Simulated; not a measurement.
# Charge state +1 of H_S in CaS (Fm-3m), part 2 of 2

Wanted: the geometry of H_S at charge +1 in CaS (Fm-3m), and the states that it brings. We take a cell of 32 host atoms with 1 S taken out and 1 H put in.

Plane-wave PAW DFT, LDA; relaxation and single points of a defect supercell at fixed charge in a uniform background.

So far: Starting point; Relaxation, LDA.

### Step 3. Single point

Level of this step: plane-wave PAW DFT, LDA; single point of a charged defect supercell on the structure relaxed with LDA.

This run also reports how far each state near the gap is spread.

qp1.point/input.yaml reads:

```yaml
crystal:
  checkpoint: "../qp1.relax_smeared.run"
  host: checkpoint
total_charge: 1
basis:
  ecutwfc: 420
  xc_grid: 2
hamiltonian:
  xc: lda
kpoints:
  mp_grid: { grid: [1, 1, 1] }
scf:
  occupations: { method: fermi_dirac, width: 0.01 }
  max_iter: 100
output:
  forces: true
  eigenvalues: true
  charged_corrections:
    epsilon: 5.32
    static_epsilon: 11.01
    defect_position: [0.5, 0.5, 0.5]
  eigenstates: { localisation: true }
  populations: true
  band_densities: [{ bands: [v1, v1] }, { bands: [c1, c1] }]
  write_density: true
  write_potential: true
  volumetric_format: npy
  elf: true
checkpoint:
  write: "../qp1.point.run"
  compress: false
  write_wavefunctions: false
  write_every: 100000
```

Launch:

```sh
$ dft run input.yaml --threads 4 --pin off --max-ram 7536MiB --backend cpu --events-out ev --progress --plain --runs-dir out
```

Numbers of over 12 decimals in the logs are rounded to 6 here.

The log of the run:

```text
[...]
crystal.checkpoint: the structure is that of <dir>, a `relax` run, at its step 6: its result, under lda at a charge of 1 e; 32 atoms read, 0 with a starting moment; no density is read with it (checkpoint.read); crystal.structure_sha256 for this input is
[...]
Crystal: 32 atoms, lattice volume = 689.050 Å³
Basis set: ecut = 420 eV, 13451 PW (Γ), exchange–correlation on 144×144×144 points (8 copies of the dense FFT grid, shifted against one another)
Bands: 157, of which v1, the nominal top of the filled ones, is band 125 counted from 1 (124 counted from 0)
Symmetry: 1 space group operations
[...]
k-points: 1
[...]
SCF iter   1: F=—  HF=-41496.890787 eV  |F-HF|=—  |Δ(HF+E_count)|=         —  Δρ=6.43e-3  dr2=2.96e-1  ethr=1.77e-3  ⟨swp⟩=12.0  Hψ=908  notcnv=0  defer=16
[...]
SCF iter   7: F=-41496.789389 eV  HF=-41496.789389 eV  |F-HF|=1.33e-8  |Δ(HF+E_count)|=   6.24e-8  Δρ=1.85e-6  dr2=3.86e-8  ethr=4.00e-11  ⟨swp⟩=27.0  Hψ=1399  notcnv=0
SCF 1 converged in 7 iterations: F = -41496.789389 eV  dr2 = 3.86e-8
[...]
SCF converged after 7 iterations
Free energy (F): -41496.789389 eV
[...]
Internal energy: -41496.789389 eV  (E = F + TS)
E sigma→0 (E₀):  -41496.789389 eV
Fermi energy:    7.228868 eV
[...]
--- Forces (eV/Å), atoms counted from 1 ---
  atom   1  Ca     0.00028995     0.00088790     0.00094721
  atom   2  Ca    -0.00026984    -0.00001218     0.00058710
  [... 3 atoms left out ...]
  atom   6  Ca    -0.00126745     0.00007759     0.00261511
  atom   7  Ca    -0.00203261     0.00109829    -0.00042081
  [... 2 atoms left out ...]
  atom  10  Ca     0.00294702    -0.00010796    -0.00120573
  [... 1 atom left out ...]
  atom  12  Ca     0.00354208     0.00012091    -0.00070357
  [... 2 atoms left out ...]
  atom  15  Ca    -0.00133370     0.00013236    -0.00081444
  atom  16  Ca    -0.00161363     0.00010936     0.00248384
  [... 3 atoms left out ...]
  atom  20  S      0.00006277    -0.00057057    -0.00037577
  [... 6 atoms left out ...]
  atom  27  H      0.00189280     0.00078758     0.00218148
  [... 2 atoms left out ...]
  atom  30  S     -0.00083331     0.00150059     0.00042384
  atom  31  S     -0.00060737     0.00016555     0.00082893
  [... 1 atom left out ...]
  max |Σ_I F_I| component: 4.42e-6 eV/Å
--- Charged-cell corrections in eV (Makov–Payne, q = +1.000 e, ε = 5.320 of the electrons, 11.010 with the ions) ---
[...]
E_corr1          = +0.442581  (monopole, q²α_M/2εL)
  F Makov-Payne    = n/a  (the rows are of the electrons' constant alone; dft place-levels tells what screens the charge)
[...]
--- Band table (eV) ---
[...]
--- Löwdin populations: 32 sites ---
  site symbol       q [e]
     0     Ca      8.4381
     1     Ca      8.4360
  [... 3 atoms left out ...]
     5     Ca      8.4574
     6     Ca      8.4575
  [... 2 atoms left out ...]
     9     Ca      8.4574
  [... 1 atom left out ...]
    11     Ca      8.4575
  [... 2 atoms left out ...]
    14     Ca      8.4574
    15     Ca      8.4575
  [... 3 atoms left out ...]
    19      S      7.2578
  [... 6 atoms left out ...]
    26      H      1.5335
  [... 2 atoms left out ...]
    29      S      7.2578
    30      S      7.2578
  [... 1 atom left out ...]
  spilling = 0.018272 (of n_electrons = 250.000000)
--- Band densities, each state counted as filled ---
  window                                       electrons  max residual (eV)  cut levels
  bands: [v1, v1]                               2.000000             1.4e-9           1
  bands: [c1, c1]                               2.000000             3.0e-4           1
```

The job ended after 2.6 s (4 threads of Intel Xeon 6975P-C (Granite Rapids), shared host; peak memory 0.74 GiB; 7.8 s of CPU time).

In the SCF lines HF is the Harris–Foulkes energy and dr2 the Hartree energy of the density residual, in eV; the loop may stop once dr2 is under the threshold and the program's other checks hold. Hψ counts applications of the Hamiltonian.

From eigenstates.tsv, first k-point; energies on the run's zero. The participation number counts the atoms that a state is spread over, of 32; bands count from 0.

| spin | band | energy (eV) | occupation | participation | largest share on | share |
| --- | --- | --- | --- | --- | --- | --- |
| both | 119 | 5.452 | 2.00 | 12.5 | S18 | 0.11 |
| both | 120 | 5.452 | 2.00 | 14.9 | S30 | 0.09 |
| both | 121 | 5.452 | 2.00 | 13.4 | S22 | 0.11 |
| both | 122 | 6.162 | 2.00 | 15.7 | S21 | 0.10 |
| both | 123 | 6.162 | 2.00 | 15.7 | S22 | 0.10 |
| both | 124 | 6.162 | 2.00 | 15.7 | S18 | 0.10 |
| both | 125 | 8.296 | 0.00 | 29.3 | Ca5 | 0.04 |
| both | 126 | 8.296 | 0.00 | 29.3 | Ca2 | 0.04 |
| both | 127 | 8.296 | 0.00 | 29.3 | Ca8 | 0.04 |
| both | 128 | 9.922 | 0.00 | 12.4 | H27 | 0.19 |
| both | 129 | 9.922 | 0.00 | 12.4 | H27 | 0.19 |

Under LDA at the zone centre alone, the highest filled state is spread over 16 of 32 atoms, and the lowest empty one, 2.13 eV above it, is spread over 29 of 32 atoms.

Valence electrons by atom (Löwdin), nearest atoms first, with the excess over far atoms of the same element, which can also hold differences between inequivalent host sites (the log counts sites from 0):

| atom | distance from the centre (Å) | electrons | excess |
| --- | --- | --- | --- |
| H27 | 0.02 | 1.534 | - |
| Ca16 | 2.82 | 8.457 | 0.021 |
| Ca10 | 2.82 | 8.457 | 0.021 |
| Ca15 | 2.82 | 8.457 | 0.021 |
| Ca12 | 2.83 | 8.458 | 0.021 |
| Ca7 | 2.83 | 8.457 | 0.021 |
| Ca6 | 2.84 | 8.457 | 0.021 |
| S31 | 3.89 | 7.258 | 0.014 |

Smooth density of the highest filled band in the ac plane at fractional y = 0.500, through the centre, with atoms of Ca and S and H within 0.45 Å of it.

Ten even steps from '_' (0.00 × 1e-2 Å⁻³) to '@' (3.12 × 1e-2 Å⁻³), each cell a mean:
```
::::..__________________________________________..--::
::..____________________________________________..::::
______________..::::..__________________________......
__________..::++**==::________________________________
________..--==##@@**::________________________________
______..--++::::##++::________________________________
______::++@@++--==::..________________________________
______::**@@##==::..__________________________________
______..--==--::..____________________________________
________....__________________________________________
______________________________________________________
______________________________________________________
______________________________________________________
______________________________________________________
________________________________________..::::..______
____________________________________..::==****--..____
__________________________________..--==**@@%%==..____
__________________________________::++==__++**::______
________________________________..==%%##====--..______
________________________________..==%%%%++::..________
________________________________..::----::____________
::::....____________________________..______________..
::--::..__________________________________________..::
__::::..________________________________________..::..
```
Columns run along a (9.6 Å), rows up along c (9.6 Å). Atoms in or near the plane, at fractional coordinates: Ca at (0.00, 0.50), Ca at (0.24, 0.25), Ca at (0.50, 0.00), Ca at (0.75, 0.75), S at (0.00, 0.00), S at (0.25, 0.75), H at (0.50, 0.50), S at (0.75, 0.25).

Smooth density of the lowest empty band in the ac plane at fractional y = 0.500, through the centre, with atoms of Ca and S and H within 0.45 Å of it.

Ten steps, logarithmic in the rise over the least value, from '0' (0.00 × 1e-2 Å⁻³) to '9' (1.07 × 1e-2 Å⁻³), each cell a mean:
```
456777777789999987778776643
666777777665899777777775325
677777766424787777778863256
777766664236777777789854567
777765543456777777899877777
877665335667777778999998878
777654345667777777899998777
776533566666666555589977777
875325666666554421578777777
974456676654432103577777778
987777777653100024667777789
999877776642000135677777899
998777776531000245677777899
987777776520012346677766569
877777776412334556666653368
777777886234556666666523577
777789997766667766655335677
877899999977777766643456777
877889999877777766434566778
777657998777777653245566777
765347887777777632466667777
652367877777788635677777766
534677777778999777777777665
356677887789999988778877664
```
Columns run along a (9.6 Å), rows up along c (9.6 Å). Atoms in or near the plane, at fractional coordinates: Ca at (0.00, 0.50), Ca at (0.24, 0.25), Ca at (0.50, 0.00), Ca at (0.75, 0.75), S at (0.00, 0.00), S at (0.25, 0.75), H at (0.50, 0.50), S at (0.75, 0.25).

ELF in the ac plane at fractional y = 0.500, through the centre, with atoms of Ca and S and H within 0.45 Å of it. It is the smooth field of the valence electrons, not physical close to the nuclei.

Ten even steps from '0' (0.28 × 1e-1) to '9' (9.99 × 1e-1), each cell a mean:
```
378730000017888710000037873
887410132115776200000026887
763113677511220000000002678
420147888851000000025641245
001478767874100000378873001
003687115874100001787873000
004786237863000003788850000
003688788741000002677510000
001368876410135300221000000
553125553102699851000000003
886101110027999983000000048
786100000169999993000000378
884000000179999961000000488
740000000159999720023320367
100000000015775201467763122
000000355300210014788886300
000016888600000147875688620
000058788500000268830388520
000168887200000268743687400
331147873000000158888874101
775212210000000025787641135
888620000000145411454201478
578751000002788840010004787
048751000006878840000026872
```
Columns run along a (9.6 Å), rows up along c (9.6 Å). Atoms in or near the plane, at fractional coordinates: Ca at (0.00, 0.50), Ca at (0.24, 0.25), Ca at (0.50, 0.00), Ca at (0.75, 0.75), S at (0.00, 0.00), S at (0.25, 0.75), H at (0.50, 0.50), S at (0.75, 0.25).

From the caveats of place-levels on the LDA run of this state at the zone centre alone, each cut to its opening words:

- charge +1: it parts from the run at its places by a charge that spreads by about 3.2 Å along one vector (1.4 Å or more is wide), by its potential at epsilon 5.32, taken [...]
- charge +1: its only k-point is the zone centre, where a defect's energies can be off by tenths of an eV or more
- charge +1: its alignment with the host at atomic sites is doubtful: the mean over the far sites moves by +0.2159 eV from their farther parts to their nearer, more than [...]

### Step 4. Results

```
charge                                                                 : +1
total moment                                                           : none, the run has no spin polarisation
energy gained in the first finished relaxation of this state as set up : 0.41 eV, from the randomly displaced start
largest displacement from the ideal sites                              : 0.05 Å
neighbours of H27                                                      : Ca 2.82, Ca 2.83, Ca 2.83, Ca 2.83, Ca 2.83, Ca 2.83 Å
move of H27 off its site                                               : 0.00 Å
highest filled state at the first k-point                              : spread over 16 of 32 atoms
lowest empty state at the first k-point                                : 2.13 eV above it, spread over 29 of 32 atoms
```

**Reading.** At charge +1 the cell relaxes by 0.41 eV from its start (a figure that depends in part on that start) in its first finished relaxation; after the last one (LDA) atoms stand up to 0.05 Å from the ideal sites; at the first k-point the highest filled state is spread over 16 of 32 atoms and the lowest empty one lies 2.13 eV above it. place-levels (LDA) holds charge +1 at 0 μB. The energy fell by 0.414 eV from the randomly displaced start; against the sites as typed, Ca10 ends farthest off, by 0.05 Å, once the mean shift is taken out. Against a neutral run at the same places, place-levels reads the difference in charge as wide (3.16 Å where it is widest against the cell, wide from 1.36 Å); the carrier so read can be that of either run. Keep in mind: sampling at the zone centre alone can move energies of charged and open-shell states by tenths of an eV or more in cells of this size; LDA makes the gap too small and tends to spread out bound carriers.

[Logs are printed without paths, hosts, clocks, repeated set-up lines and the standing remarks that a program may print on its own settings, such as how far it seeks lower states.]

[Hosts, paths, dates, database ids (printed as entryN), source tags and the programs' standing remarks are cut or masked in the printed files.]

[A defect's name tells the site on which it was built; relaxed atoms can leave that site.]

[For some hosts the program warned that the k-mesh of the response run may be too coarse for force constants and the static dielectric constant; such warnings are not shown here.]
